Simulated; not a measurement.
# Charge state 0 of Ta_Li in LiTaF6 (R-3), part 2 of 2

One charge state (0) of a antisite in LiTaF6 (R-3), run in a cell of 64 host atoms with 1 Li taken out and 1 Ta put in.

Plane-wave PAW DFT, PBEsol; relaxation and single points of a defect supercell.

So far: The starting structure; Relaxation, PBEsol.

## 3. Single point on the relaxed structure

Level of this step: plane-wave PAW DFT, PBEsol; single point of a neutral defect supercell on the structure relaxed with PBEsol.

Defect states can disperse in a cell of this size, so the energy is taken again at a 2×2×2 shifted mesh, on the relaxed structure. This run also reports how far each state near the gap is spread, and the spin density at the nuclei.

The sampling is now a 2×2×2 shifted mesh.

The input, q0_M2.point/input.yaml:

```yaml
crystal:
  checkpoint: "../q0_M2.relax.run"
  host: checkpoint
basis:
  ecutwfc: 420
  xc_grid: 2
hamiltonian:
  xc: pbesol
kpoints:
  mp_grid: { grid: [2, 2, 2], shift: [0.5, 0.5, 0.5] }
magnetization:
  spin_polarized: true
  initial_magnetization: 2
  spin_locking: { lock_magnetization: hard }
scf:
  occupations: { method: fermi_dirac, width: 0.01 }
  max_iter: 60
output:
  forces: true
  eigenvalues: true
  charged_corrections:
    epsilon: 2.05
    static_epsilon: 6.02
    defect_position: [0.25, 0.75, 0.75]
  eigenstates: { localisation: true }
  populations: true
  efg: {}
  band_densities: [{ bands: [v1, v1] }, { bands: [c1, c1] }]
  write_density: true
  write_potential: true
  volumetric_format: npy
checkpoint:
  read: "../q0_M2.relax.run"
  write: "../q0_M2.point.run"
  compress: false
  write_wavefunctions: false
  write_every: 100000
```

Launch:

```
> dft run input.yaml --threads 4 --pin off --max-ram 7536MiB --backend cpu --events-out ev --progress --plain --runs-dir out
```

Numbers of over 12 decimals in the logs are rounded to 6 here.

The log of the run:

```text
[...]
crystal.checkpoint: the structure is that of <dir>, a `relax` run, at its step 10: its result, under pbesol at a charge of 0 e; 64 atoms read, 0 with a starting moment; crystal.structure_sha256 for this input is
Ta: output.efg is read without spin–orbit coupling, which moves field gradients at and beside such atoms by some per cent and up to a factor of two; PAW files take it under magnetization.noncollinear and magnetization.spin_orbit
[...]
Crystal: 64 atoms, lattice volume = 974.976 Å³
Basis set: ecut = 420 eV, 19063 PW (Γ), exchange–correlation on 150×150×150 points (8 copies of the dense FFT grid, shifted against one another)
Bands: 302, of which v1, the nominal top of the filled ones, is band 237 counted from 1 (236 counted from 0)
Symmetry: 1 space group operations
[...]
k-points: 4 of 8 (time reversal used)
[...]
Starting moments: Σ|m| = 2 μB on 64 of 64 sites; this step starts from the density that it was given
[...]
SCF iter  14: F=-128167.581424 eV  HF=-128167.581424 eV  |F-HF|=2.01e-9  |Δ(HF+E_count)|=   2.34e-9  Δρ=6.43e-7 (↑2.04e-7 ↓6.43e-7)  dr2=5.22e-9  dr2_m=1.18e-9  M=2.000 μB ∫|m|=2.139 μB  ethr=8.26e-12  ⟨swp⟩=6.0  Hψ=11171  notcnv=0
SCF 1 converged in 14 iterations: F = -128167.581424 eV  dr2 = 5.22e-9
[...]
SCF converged after 14 iterations
Stability checked in part: among states of this total moment the steps that led to this state did not find it unstable. No probe was made; neither looks for a lower state of another moment (fixed_total_moment; see scf.lower_state_search)
Magnetization: 2.0000 μB (238.0000 up, 236.0000 down)
Absolute magnetization: 2.1471 μB (∫|ρ↑−ρ↓|, with the PAW one-centre terms)
[...]
Per-site moments (μB) at R_I (Å): [(-2.3600747213986256e-5, 0.834609), (0.014536, 0.780530), (0.00198955, 0.789904), [... 61 left out ...]
Free energy (F): -128167.581424 eV
[...]
Internal energy: -128167.573157 eV  (E = F + TS)
E sigma→0 (E₀):  -128167.577291 eV
Entropy (-TS):   -0.008267 eV (-0.129 meV/atom)
Fermi energy:    5.703718 (↑ 5.555631, ↓ 5.703718) eV
[...]
--- Forces (eV/Å), atoms counted from 1 ---
  atom   1  Li    -0.00184651     0.00183991     0.00144477
  atom   2  Ta     0.01104291     0.02380358    -0.00758851
  [... 7 atoms left out ...]
  atom  10  Ta     0.02391204    -0.00150614     0.00542096
  [... 14 atoms left out ...]
  atom  25  Ta    -0.00445881    -0.00038888    -0.00091566
  [... 1 atom left out ...]
  atom  27  F      0.03838098    -0.02289984     0.00537468
  atom  28  F     -0.03621947    -0.02221497     0.01163380
  atom  29  F      0.00126703     0.04347684     0.00449557
  atom  30  F     -0.03626621     0.02146846    -0.00753920
  atom  31  F      0.03792255     0.02157838    -0.00678376
  atom  32  F     -0.00265695    -0.04264583    -0.00598878
  [... 9 atoms left out ...]
  atom  42  Ta     0.00681446    -0.02210647    -0.00000213
  [... 15 atoms left out ...]
  atom  58  Ta    -0.01115240    -0.00742466    -0.00002723
  [... 6 atoms left out ...]
  max |Σ_I F_I| component: 5.08e-6 eV/Å
--- PAW observables at the nuclei: V_zz in 10²¹ V/m², potentials from the cell's mean, atoms counted from 1 ---
  [... 18 lines on atoms farther from the defect left out ...]
  atom  10  Ta V_zz =   +11.768326   η = 0.0928   by run symmetry: allowed
            electrostatic potential = -14479.082636 V   contact ρ = 8144190.769202 e/Å³   contact ρ_s (e/Å³): all electrons -0.233810, valence -0.219981
  [... 28 lines on atoms farther from the defect left out ...]
  atom  25  Ta V_zz =    -2.337477   η = 0.1315   by run symmetry: allowed
[...]
atom  27  F  V_zz =    +9.514044   η = 0.0031   by run symmetry: allowed
[...]
atom  28  F  V_zz =    +9.524746   η = 0.0039   by run symmetry: allowed
[...]
atom  29  F  V_zz =    +9.522991   η = 0.0045   by run symmetry: allowed
[...]
atom  30  F  V_zz =    +9.513945   η = 0.0034   by run symmetry: allowed
[...]
atom  31  F  V_zz =    +9.521757   η = 0.0043   by run symmetry: allowed
[...]
atom  32  F  V_zz =    +9.522335   η = 0.0041   by run symmetry: allowed
[...]
atom  42  Ta V_zz =   +11.854364   η = 0.1287   by run symmetry: allowed
[...]
atom  58  Ta V_zz =   +12.006444   η = 0.1091   by run symmetry: allowed
[...]
--- Band table (eV; the first three rows and the last of 8) ---
[...]
[... further k-points left out ...]
--- Löwdin populations: 64 sites ---
  site symbol       q [e]    m [muB]
     0     Li      2.2414     0.0001
     1     Ta     11.0158     0.0426
  [... 7 atoms left out ...]
     9     Ta     11.0168     0.0388
  [... 14 atoms left out ...]
    24     Ta     11.7277     1.6910
  [... 1 atom left out ...]
    26      F      7.3894    -0.0004
    27      F      7.3902    -0.0006
    28      F      7.3898    -0.0006
    29      F      7.3895    -0.0004
    30      F      7.3900    -0.0007
    31      F      7.3897    -0.0006
  [... 9 atoms left out ...]
    41     Ta     11.0162     0.0413
  [... 15 atoms left out ...]
    57     Ta     11.0159     0.0425
  [... 6 atoms left out ...]
  spilling = 0.003740 (of n_electrons = 474.000000)
--- Band densities, each state counted as filled ---
  window                                       electrons  max residual (eV)  cut levels
  bands: [v1, v1]                    1.000000 + 1.000000             1.5e-7           0
  bands: [c1, c1]                    1.000000 + 1.000000             9.3e-7           0
```

Elapsed: 4.5 min, on 4 threads of Arm Neoverse V2, shared host; peak memory 5.6 GiB.

In the SCF lines HF is the Harris–Foulkes energy and dr2 the Hartree energy of the density residual, in eV; the loop may stop once dr2 is under the threshold and the program's other checks hold. Hψ counts applications of the Hamiltonian.

Under PBEsol at a 2×2×2 shifted mesh the largest force component on this structure is 0.04 eV/Å.

From eigenstates.tsv, first k-point; energies on the run's zero. The participation number counts the atoms that a state is spread over, of 64; bands count from 0.

| spin | band | energy (eV) | occupation | participation | largest share on | share |
| --- | --- | --- | --- | --- | --- | --- |
| down | 231 | -0.593 | 1.00 | 29.8 | F61 | 0.04 |
| down | 232 | -0.467 | 1.00 | 25.6 | F54 | 0.05 |
| down | 233 | -0.465 | 1.00 | 32.4 | F7 | 0.05 |
| down | 234 | -0.461 | 1.00 | 28.1 | F64 | 0.05 |
| down | 235 | 5.663 | 0.98 | 15.7 | Ta25 | 0.12 |
| down | 236 | 5.710 | 0.35 | 14.5 | Ta10 | 0.13 |
| down | 237 | 5.713 | 0.28 | 14.3 | Ta2 | 0.12 |
| down | 238 | 5.911 | 0.00 | 18.3 | Ta2 | 0.09 |
| down | 239 | 5.955 | 0.00 | 16.0 | Ta26 | 0.13 |
| down | 240 | 5.956 | 0.00 | 16.2 | Ta26 | 0.12 |
| down | 241 | 5.968 | 0.00 | 7.4 | Ta34 | 0.25 |
| up | 232 | -0.468 | 1.00 | 25.6 | F54 | 0.05 |
| up | 233 | -0.466 | 1.00 | 32.4 | F7 | 0.05 |
| up | 234 | -0.462 | 1.00 | 28.0 | F64 | 0.05 |
| up | 235 | 5.148 | 1.00 | 4.8 | Ta25 | 0.44 |
| up | 236 | 5.152 | 1.00 | 4.8 | Ta25 | 0.43 |
| up | 237 | 5.194 | 1.00 | 5.3 | Ta25 | 0.41 |
| up | 238 | 5.896 | 0.00 | 12.6 | Ta2 | 0.15 |
| up | 239 | 5.900 | 0.00 | 16.3 | Ta58 | 0.12 |
| up | 240 | 5.902 | 0.00 | 14.2 | Ta10 | 0.14 |
| up | 241 | 5.963 | 0.00 | 7.9 | Ta26 | 0.25 |
| up | 242 | 5.965 | 0.00 | 8.6 | Ta26 | 0.22 |

Valence electrons by atom (Löwdin), nearest atoms first, with the excess over far atoms of the same element, which can also hold differences between inequivalent host sites (the log counts sites from 0):

| atom | distance from the centre (Å) | electrons | excess |
| --- | --- | --- | --- |
| Ta25 | 0.00 | 11.728 | 0.804 |
| F30 | 2.04 | 7.390 | -0.046 |
| F29 | 2.04 | 7.390 | -0.046 |
| F28 | 2.05 | 7.390 | -0.045 |
| F31 | 2.05 | 7.390 | -0.045 |
| F32 | 2.05 | 7.390 | -0.046 |
| F27 | 2.05 | 7.389 | -0.046 |
| Ta10 | 4.03 | 11.017 | 0.093 |

The largest moments in the atoms' spheres: Ta25 0.74, Ta58 0.01, Ta2 0.01, Ta18 0.01, Ta42 0.01, Ta50 0.01 μB.

Isotropic hyperfine couplings from the contact spin densities (Fermi contact term with core polarisation, no dipolar part), the largest:

| atom | isotope | distance from the centre (Å) | contact spin density (e/Å³) | A (MHz) |
| --- | --- | --- | --- | --- |
| Ta25 | 181Ta | 0.00 | -9.23 | -370.5 |
| F31 | 19F | 2.05 | -0.0920 | -28.7 |
| F28 | 19F | 2.05 | -0.0918 | -28.6 |
| F29 | 19F | 2.04 | -0.0916 | -28.5 |
| F32 | 19F | 2.05 | -0.0916 | -28.5 |
| F27 | 19F | 2.05 | -0.0914 | -28.5 |
| F30 | 19F | 2.04 | -0.0914 | -28.5 |
| Ta58 | 181Ta | 4.04 | -0.254 | -10.2 |
| Ta2 | 181Ta | 4.04 | -0.254 | -10.2 |
| Ta18 | 181Ta | 4.04 | -0.248 | -10.0 |

Spin density in the ac plane at fractional y = 0.750, through the centre, with atoms of Li and Ta within 0.45 Å of it.

Values in e/Å³, 13 rows by 16 columns, each cell a mean:
```
0.00 0.00 0.01 0.01 0.00 0.00 0.00 0.00 0.00 0.00 0.00 0.00 0.00 0.00 0.00 0.00
0.00 0.02 0.08 0.11 0.04 0.00 0.00 0.00 0.00 0.00 0.00 0.00 0.00 0.00 0.00 0.00
0.00 0.02 0.16 0.27 0.21 0.08 0.01 0.00 0.00 0.00 0.00 0.00 0.00 0.00 0.00 0.00
0.00 0.00 0.07 0.22 0.22 0.22 0.03 0.00 0.00 0.00 0.00 0.00 0.00 0.00 0.00 0.00
0.00 0.00 0.01 0.05 0.17 0.15 0.04 0.00 0.00 0.00 0.00 0.00 0.00 0.00 0.00 0.00
0.00 0.00 0.00 0.00 0.01 0.02 0.01 0.00 0.00 0.00 0.00 0.00 0.00 0.00 0.00 0.00
0.00 0.00 0.00 0.00 0.00 0.00 0.00 0.00 0.00 0.00 0.00 0.00 0.00 0.00 0.00 0.00
0.00 0.00 0.00 0.00 0.00 0.00 0.00 0.00 0.00 0.00 0.00 0.00 0.00 0.00 0.00 0.00
0.00 0.00 0.00 0.00 0.00 0.00 0.00 0.00 0.00 0.00 0.00 0.00 0.00 0.00 0.00 0.00
0.00 0.00 0.00 0.00 0.00 0.00 0.00 0.00 0.00 0.00 0.00 0.00 0.00 0.00 0.00 0.00
0.00 0.00 0.00 0.00 0.00 0.00 0.00 0.00 0.00 0.00 0.00 0.00 0.00 0.00 0.00 0.00
0.00 0.00 0.00 0.00 0.00 0.00 0.00 0.00 0.00 0.00 0.00 0.00 0.00 0.00 0.00 0.00
0.00 0.00 0.00 0.00 0.00 0.00 0.00 0.00 0.00 0.00 0.00 0.00 0.00 0.00 0.00 0.00
```
Columns run along a (11.1 Å), rows up along c (11.1 Å). Atoms in or near the plane, at fractional coordinates: Li at (0.25, 0.25), Ta at (0.25, 0.75), Li at (0.75, 0.25), Li at (0.75, 0.75).

Electrostatic potential energy in the ac plane at fractional y = 0.750, through the centre, with atoms of Li and Ta within 0.45 Å of it. With pseudopotentials it is smooth inside the atoms' cores, unlike the true potential.

Ten even steps from '_' (-24 eV) to '@' (9 eV), each cell a mean:
```
@@@@@@@@@@@@@@@@@@@@@@@@@@@@@@@@@@@@@@@@@@@@@@@@@@@@@@@@@@@@@@
@@@@@@@@@@%%@@@@@@@@@@@@@@@@@@@@@@@@@@@@@@@@@@@@@@@@@@@@@@@@@@
@@@@@@%%######%%%%@@@@@@@@@@@@@@@@@@@@@@@@@@@@@@@@@@@@@@@@@@@@
@@@@%%%%**--::--++##%%@@@@@@@@@@@@@@@@@@%%%%%%%%@@@@@@@@@@@@@@
@@@@@@%%++________--##%%@@@@@@@@@@@@@@@@%%++--==##%%@@@@@@@@@@
@@@@@@%%**..________--##%%@@@@@@@@@@@@@@%%++____::##@@@@@@@@@@
@@@@@@@@%%++..________++%%@@@@@@@@@@@@@@@@%%==..__==%%@@@@@@@@
@@@@@@@@@@%%++::____..++##%%@@@@@@@@@@@@@@@@%%##++**%%@@@@@@@@
@@@@@@@@@@@@%%##**++++##%%%%@@@@@@@@@@@@@@@@@@@@%%%%@@@@@@@@@@
@@@@@@@@@@@@@@@@%%%%%%%%%%@@@@@@@@@@@@@@@@@@@@@@@@@@@@@@@@@@@@
@@@@@@@@@@@@@@@@@@@@@@@@@@@@@@@@@@@@@@@@@@@@@@@@@@@@@@@@@@@@@@
@@@@@@@@@@@@@@@@@@@@@@@@@@@@@@@@@@@@@@@@@@@@@@@@@@@@@@@@@@@@@@
@@@@@@@@@@@@@@@@@@@@@@@@@@@@@@@@@@@@@@@@@@@@@@@@@@@@@@@@@@@@@@
@@@@@@@@@@@@@@@@@@@@@@@@@@@@@@@@@@@@@@@@@@@@@@@@@@@@@@@@@@@@@@
@@@@@@@@@@@@@@@@@@@@@@@@@@@@@@@@@@@@@@@@@@@@@@@@@@@@@@@@@@@@@@
@@@@@@@@@@%%%%%%@@@@@@@@@@@@@@@@@@@@@@@@%%%%%%%%@@@@@@@@@@@@@@
@@@@@@@@%%##==--++%%@@@@@@@@@@@@@@@@@@@@%%++--==##%%@@@@@@@@@@
@@@@@@@@@@##::____==%%@@@@@@@@@@@@@@@@@@%%++____::##@@@@@@@@@@
@@@@@@@@@@%%**::__::##@@@@@@@@@@@@@@@@@@@@%%==..__==%%@@@@@@@@
@@@@@@@@@@@@@@##****##%%@@@@@@@@@@@@@@@@@@@@%%##++**%%@@@@@@@@
@@@@@@@@@@@@@@@@@@%%%%@@@@@@@@@@@@@@@@@@@@@@@@@@%%%%@@@@@@@@@@
@@@@@@@@@@@@@@@@@@@@@@@@@@@@@@@@@@@@@@@@@@@@@@@@@@@@@@@@@@@@@@
@@@@@@@@@@@@@@@@@@@@@@@@@@@@@@@@@@@@@@@@@@@@@@@@@@@@@@@@@@@@@@
@@@@@@@@@@@@@@@@@@@@@@@@@@@@@@@@@@@@@@@@@@@@@@@@@@@@@@@@@@@@@@
```
Columns run along a (11.1 Å; values clipped at the 3rd and 97th percentile), rows up along c (11.1 Å). Atoms in or near the plane, at fractional coordinates: Li at (0.25, 0.25), Ta at (0.25, 0.75), Li at (0.75, 0.25), Li at (0.75, 0.75).

Valence density in the ac plane at fractional y = 0.750, through the centre, with atoms of Li and Ta within 0.45 Å of it. It is the smooth field of the valence electrons, not physical close to the nuclei.

Values in e/Å³, 13 rows by 16 columns, each cell a mean:
```
0.0 0.0 0.1 0.0 0.0 0.0 0.0 0.0 0.0 0.0 0.1 0.0 0.0 0.0 0.0 0.0
0.1 0.1 0.2 0.4 0.2 0.1 0.0 0.0 0.1 0.1 0.1 0.1 0.1 0.0 0.0 0.0
0.0 0.1 0.8 3.3 2.4 0.4 0.1 0.0 0.0 0.1 0.1 1.3 1.0 0.1 0.0 0.0
0.0 0.0 0.3 2.5 3.9 1.6 0.2 0.0 0.0 0.0 0.1 1.1 3.2 0.1 0.1 0.0
0.0 0.0 0.1 0.2 0.8 0.6 0.2 0.1 0.0 0.0 0.0 0.1 0.1 0.1 0.1 0.1
0.0 0.0 0.0 0.0 0.1 0.1 0.1 0.0 0.0 0.0 0.0 0.0 0.0 0.1 0.0 0.0
0.0 0.0 0.0 0.0 0.0 0.0 0.0 0.0 0.0 0.0 0.0 0.0 0.0 0.0 0.0 0.0
0.0 0.0 0.1 0.0 0.0 0.0 0.0 0.0 0.1 0.1 0.0 0.0 0.0 0.0 0.0 0.0
0.0 0.1 0.1 0.2 0.1 0.1 0.0 0.0 0.1 0.1 0.1 0.2 0.1 0.1 0.0 0.0
0.0 0.0 0.1 2.2 3.5 0.1 0.0 0.0 0.0 0.0 0.1 2.2 3.4 0.1 0.0 0.0
0.0 0.0 0.1 0.1 0.7 0.1 0.1 0.1 0.0 0.0 0.1 0.1 0.7 0.1 0.1 0.1
0.0 0.0 0.1 0.1 0.0 0.1 0.1 0.1 0.0 0.0 0.0 0.1 0.0 0.1 0.1 0.1
0.0 0.0 0.0 0.0 0.0 0.0 0.0 0.0 0.0 0.0 0.0 0.0 0.0 0.0 0.0 0.0
```
Columns run along a (11.1 Å), rows up along c (11.1 Å). Atoms in or near the plane, at fractional coordinates: Li at (0.25, 0.25), Ta at (0.25, 0.75), Li at (0.75, 0.25), Li at (0.75, 0.75).

## 4. Summary of results

```json
{
  "charge": "0",
  "total moment": "2.00 μB, locked in the input",
  "energy gained in the first finished relaxation of this state as set up": "1.83 eV, from the randomly displaced start",
  "largest displacement from the ideal sites": "0.22 Å",
  "neighbours of Ta25": "F 2.05, F 2.05, F 2.05, F 2.05, F 2.05, F 2.05 Å",
  "move of Ta25 off its site": "0.00 Å",
  "states at the filling edge": "filled in part"
}
```

At charge 0 the cell relaxes by 1.83 eV from its start (a figure that depends in part on that start) in its first finished relaxation; after the last one (PBEsol) atoms stand up to 0.22 Å from the ideal sites. The energy fell by 1.827 eV from the randomly displaced start; against the sites as typed, F36 ends farthest off, by 0.22 Å, once the mean shift is taken out. Under PBEsol at a 2×2×2 shifted mesh, some levels at the filling edge are filled in part, under a smearing of 0.01 eV. Limits: PBEsol makes the gap too small and tends to spread out bound carriers; spin–orbit coupling, which can matter with heavy atoms, is left out.

[Logs are printed without paths, hosts, clocks, repeated set-up lines and the standing remarks that a program may print on its own settings, such as how far it seeks lower states.]

[Hosts, paths, dates, database ids (printed as entryN), source tags and the programs' standing remarks are cut or masked in the printed files.]

[A defect's name tells the site on which it was built; relaxed atoms can leave that site.]

[For some hosts the program warned that the k-mesh of the response run may be too coarse for force constants and the static dielectric constant; such warnings are not shown here.]
